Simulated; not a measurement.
# Collinear magnetic orders of EuIn2Au, part 2 of 2

Does EuIn2Au prefer parallel or opposed moments?

Plane-wave spin-polarised DFT; first run at PBE with U = 4.8 eV on Eu f; each input names its own settings.

So far, largest site moment (μB): step 2 (start 1: ferro ++) 6.92; step 3 (order 2, typed as antiferro +−) 6.91; step 5 (order 4, typed as antiferro q=(0,0,1/2) +−+−) 6.92.

In doubt: couplings from runs with rigid moments are approximate, which bears on exchange couplings and what follows from them.

### 6. Order 5, typed as antiferro q=(1/2,1/2,1/2) +−+−

Level of this step: PBE with U = 4.8 eV on Eu f; plane-wave spin-polarised DFT, collinear, default PAW files, self-consistent single point.

The cell is doubled to 16 atoms to hold this order.

This run holds the same structure in another cell (a 6.003 → 12.005 Å, b 6.003 → 4.681 Å, c 15.070 → 9.634 Å, α 90.0 → 75.9°, β 90.0 → 51.5°, γ 134.1 → 67.1°).

input.yaml

```yaml
crystal:
  lattice:
    - [4.681, -11.055, 0.0]
    - [4.681, 0.0, 0.0]
    - [2.3405, -5.5275, 7.535]
  atoms:
    - { symbol: Eu, position: [0.29907, 0.07593, 0.25], spin: 7.0 }
    - { symbol: Eu, position: [0.79907, 0.07593, 0.25], spin: -7.0 }
    - { symbol: Eu, position: [0.20093, 0.92407, 0.75], spin: 7.0 }
    - { symbol: Eu, position: [0.70093, 0.92407, 0.75], spin: -7.0 }
    - { symbol: In, position: [0.110175, 0.36364, 0.05237] }
    - { symbol: In, position: [0.610175, 0.36364, 0.05237] }
    - { symbol: In, position: [0.587455, 0.63636, 0.55237] }
    - { symbol: In, position: [0.087455, 0.63636, 0.55237] }
    - { symbol: In, position: [0.389825, 0.63636, 0.94763] }
    - { symbol: In, position: [0.889825, 0.63636, 0.94763] }
    - { symbol: In, position: [0.912545, 0.36364, 0.44763] }
    - { symbol: In, position: [0.412545, 0.36364, 0.44763] }
    - { symbol: Au, position: [0.58554, 0.78946, 0.25] }
    - { symbol: Au, position: [0.08554, 0.78946, 0.25] }
    - { symbol: Au, position: [0.91446, 0.21054, 0.75] }
    - { symbol: Au, position: [0.41446, 0.21054, 0.75] }
magnetization:
  spin_polarized: true
kpoints:
  mp_grid: { grid: [5, 10, 10] }
hamiltonian:
  xc: pbe
  hubbard:
    sites: [{ species: Eu, l: f, u_eff: 4.8 }]
    projectors: ortho-atomic
scf:
  occupations: { method: fermi_dirac, width: 0.1 }
  lower_state_search: "off"
checkpoint:
  write: ground.run
  compress: false
  write_wavefunctions: false
  write_every: 100000
```

Started as:

```
> dft run input.yaml --threads 4 --pin off --max-ram 8192MiB --backend cpu --events-out ev --progress --plain --runs-dir out
```

Numbers of over 12 decimals in the logs are rounded to 6 here.

Log:

```text
Engine: dft, x86_64-unknown-linux-gnu
Pseudopotentials: kind: paw
Pseudopotential: Eu, paw, valence charge 17, recommended cutoff 420 eV (normal), Eu.paw
Pseudopotential: In, paw, valence charge 13, recommended cutoff 420 eV (normal), In.paw
Pseudopotential: Au, paw, valence charge 19, recommended cutoff 420 eV (normal), Au.paw
Functional definition: PBE
  parameter kappa = 0.804
  parameter beta = 0.066725
  exchange = pbe_x(kappa = kappa, mu = beta*pi^2/3)
  correlation = pbe_c(beta = beta)
[...]
with nothing else changed it takes a maximum of at least 8.77 GiB, with nothing to spare, and 9.65 GiB leaves up to a tenth: --max-ram 9.65GiB where that set the maximum, else more of the term that did, and with no share typed, where 9.65 GiB is over 0.88 of the host's memory or its container's limit, a share of 0.88 or more that holds the maximum too (--max-ram-frac F), where one does; The budget is ten elevenths of [...]
```

It took 15 s on 4 threads of Intel Xeon Platinum 8259CL at 2.50GHz (Skylake/Cascade Lake), shared host; peak memory 3.4 GiB.

The program refused the input before any cycle.

The program's message: “Error: memory limit exceeded: the `cold-start seed` phase needs 8.77 GiB against the run's memory maximum of 8.00 GiB; largest carriers: wavefunctions 5.32 GiB, hubbard atomic tables 2.88 GiB, unmodel …”

The program's reason: memory limit exceeded: the `cold-start seed` phase needs 8.77 GiB against the run's memory maximum of 8.00 GiB.

### 7. Order 6, typed as antiferro q=(1/2,1/2,0) +−−+

This order needs a doubled cell of 16 atoms.

This run holds the same structure in another cell (a 6.003 → 12.005 Å, b 6.003 → 4.681 Å, c 15.070 → 7.535 Å, γ 134.1 → 67.1°).

input.yaml, the sections that differ from step 6:

```yaml
crystal:
  lattice:
    - [4.681, -11.055, 0.0]
    - [4.681, 0.0, 0.0]
    - [0.0, 0.0, 7.535]
  atoms:
    - { symbol: Eu, position: [0.42407, 0.07593, 0.25], spin: 7.0 }
    - { symbol: Eu, position: [0.92407, 0.07593, 0.25], spin: -7.0 }
    - { symbol: Eu, position: [0.57593, 0.92407, 0.75], spin: -7.0 }
    - { symbol: Eu, position: [0.07593, 0.92407, 0.75], spin: 7.0 }
    - { symbol: In, position: [0.13636, 0.36364, 0.05237] }
    - { symbol: In, position: [0.63636, 0.36364, 0.05237] }
    - { symbol: In, position: [0.86364, 0.63636, 0.55237] }
    - { symbol: In, position: [0.36364, 0.63636, 0.55237] }
    - { symbol: In, position: [0.86364, 0.63636, 0.94763] }
    - { symbol: In, position: [0.36364, 0.63636, 0.94763] }
    - { symbol: In, position: [0.13636, 0.36364, 0.44763] }
    - { symbol: In, position: [0.63636, 0.36364, 0.44763] }
    - { symbol: Au, position: [0.71054, 0.78946, 0.25] }
    - { symbol: Au, position: [0.21054, 0.78946, 0.25] }
    - { symbol: Au, position: [0.28946, 0.21054, 0.75] }
    - { symbol: Au, position: [0.78946, 0.21054, 0.75] }
kpoints:
  mp_grid: { grid: [5, 10, 6] }
# magnetization, hamiltonian, scf, checkpoint: as in step 6
```

Log:

```text
Engine: dft, x86_64-unknown-linux-gnu
Pseudopotentials: kind: paw
Pseudopotential: Eu, paw, valence charge 17, recommended cutoff 420 eV (normal), Eu.paw
Pseudopotential: In, paw, valence charge 13, recommended cutoff 420 eV (normal), In.paw
Pseudopotential: Au, paw, valence charge 19, recommended cutoff 420 eV (normal), Au.paw
Functional definition: PBE
  parameter kappa = 0.804
  parameter beta = 0.066725
  exchange = pbe_x(kappa = kappa, mu = beta*pi^2/3)
  correlation = pbe_c(beta = beta)
Crystal: 16 atoms, lattice volume = 389.925 Å³
[...]
SCF iter  12: F=—  HF=-132453.755823 eV  |F-HF|=—  |Δ(HF+E_count)|=   2.92e-4  Δρ=1.07e-4 (↑1.07e-4 ↓1.07e-4)  dr2=6.12e-5  dr2_m=3.35e-5  M=0.000 μB ∫|m|=28.661 μB  β_m=0.88  ethr=7.05e-8  ⟨swp⟩=2.1  Hψ=42945  notcnv=0  defer=3576
SCF iter  13: F=—  HF=-132453.756447 eV  |F-HF|=—  |Δ(HF+E_count)|=   6.24e-4  Δρ=1.73e-5 (↑1.73e-5 ↓1.73e-5)  dr2=1.06e-5  dr2_m=1.79e-7  M=0.000 μB ∫|m|=28.661 μB  β_m=0.94  ethr=2.47e-8  ⟨swp⟩=2.0  Hψ=35936  notcnv=0  defer=3576
SCF iter  14: F=—  HF=-132453.756445 eV  |F-HF|=—  |Δ(HF+E_count)|=   1.21e-6  Δρ=8.63e-6 (↑8.63e-6 ↓8.62e-6)  dr2=1.74e-6  dr2_m=1.11e-8  M=0.000 μB ∫|m|=28.662 μB  β_m=0.85  ethr=4.29e-9  ⟨swp⟩=2.0  Hψ=35620  notcnv=0  defer=3576
```

Wall time 5 min (4 threads); peak memory 6.8 GiB.

Residual by cycle:

cycle, log10 residual and a bar from the least value:
```
        1        2.3 ##############################
        2        1.3 ##########################
        3        0.7 ########################
        5       -0.2 #####################
        6       -1.0 ##################
        7       -1.0 ##################
        8       -1.7 ###############
        9       -2.9 ###########
       10       -1.4 ################
       12       -4.2 ######
       13       -5.0 ###
       14       -5.8
```

The run was cut off at its time limit.

After 14 cycles the residual stands at 1.7e-6.

### 8. The states side by side

Lowest of the starts tried; no proof of the ground state. Ranking, by row:

```csv
typed order,final state,order kept,energy over the lowest (meV an atom),energy (meV a magnetic atom),largest moment (μB),net moment (μB a cell),atoms
ferro ++,ferromagnetic,yes,0,0,6.923,14.3,8
"antiferro q=(0,0,1/2) +-+-",antiferromagnetic,yes,0.693,2.774,6.92,0,16
antiferro +-,antiferromagnetic,yes,1.562,6.248,6.915,0,8
```

### 9. Against a Heisenberg model

Couplings from a run on the lowest state (rigid moments), the nearest shells, then any above a tenth of the largest J:

```csv
pair,distance (Å),mean J (meV),range within the shell (meV)
Eu–Eu,4.12,1.20,0
Eu–Eu,4.68,-0.174,0
Eu–Eu,5.87,0.102,0
Eu–Eu,6.00,0.150,0
Eu–Eu,6.24,0.216,0
Eu–Eu,7.54,-0.0644,0
Eu–Eu,8.46,0.0600,0
Eu–Eu,8.85,-0.0654,0
```

With E = −Σ J e·e over ordered pairs, summed pair by pair out to 11.43 Å, the orders cost (meV a magnetic atom):

```csv
typed order,self-consistent,from the couplings
ferro ++,0.0,0.0
"antiferro q=(0,0,1/2) +-+-",2.8,3.5
antiferro +-,6.2,7.1
```

### 10. Results

```
lowest state found                : ferromagnetic (typed ferro ++)
largest site moment in that state : 6.92 μB
net moment a cell in that state   : 14.3 μB
next state                        : antiferromagnetic, 2.77 meV a magnetic atom higher
```

Of the runs that finished, the ferromagnetic state from the start «ferro ++» lies lowest, with moments up to 6.92 μB, 2.8 meV a magnetic atom below the next, an antiferromagnetic state. The moments on Eu change by no more than 1 % between the orders, so they keep their size. The couplings rank the orders as the self-consistent runs do; the largest miss is 0.840 meV, on an order at 6.25 meV. Not in the ranking, since the run did not finish: «antiferro q=(1/2,1/2,0) +−+−», «antiferro q=(1/2,1/2,1/2) +−+−» and «antiferro q=(1/2,1/2,0) +−−+».

**Limits.** Only free energies at a smearing of 0.1 eV are compared; with states at the Fermi level the differences shift at zero width. Only 3 distinct collinear end states were compared; further patterns, canted and longer-period orders are not in the ranking. The cell is a database entry; whether it is the phase that this substance takes at low temperature was not checked, so the results belong to this structure alone. The program's own search for lower states was off in the run that this rests on. The 4f shell is half filled, so it carries no orbital moment to first order.

[Logs and program files are shortened in this print: banners, set-up blocks, solver, clock and traceback lines can be left out without a mark of their own.]

[Logs are printed without paths, hosts, clocks, repeated set-up lines and the standing remarks that a program may print on its own settings, such as how far it seeks lower states.]

[Hosts, paths, dates, database ids (printed as entryN), source tags and the programs' standing remarks are cut or masked in the printed files.]

[Where a cell is said to come from a database of computed structures, the database is the Materials Project.]
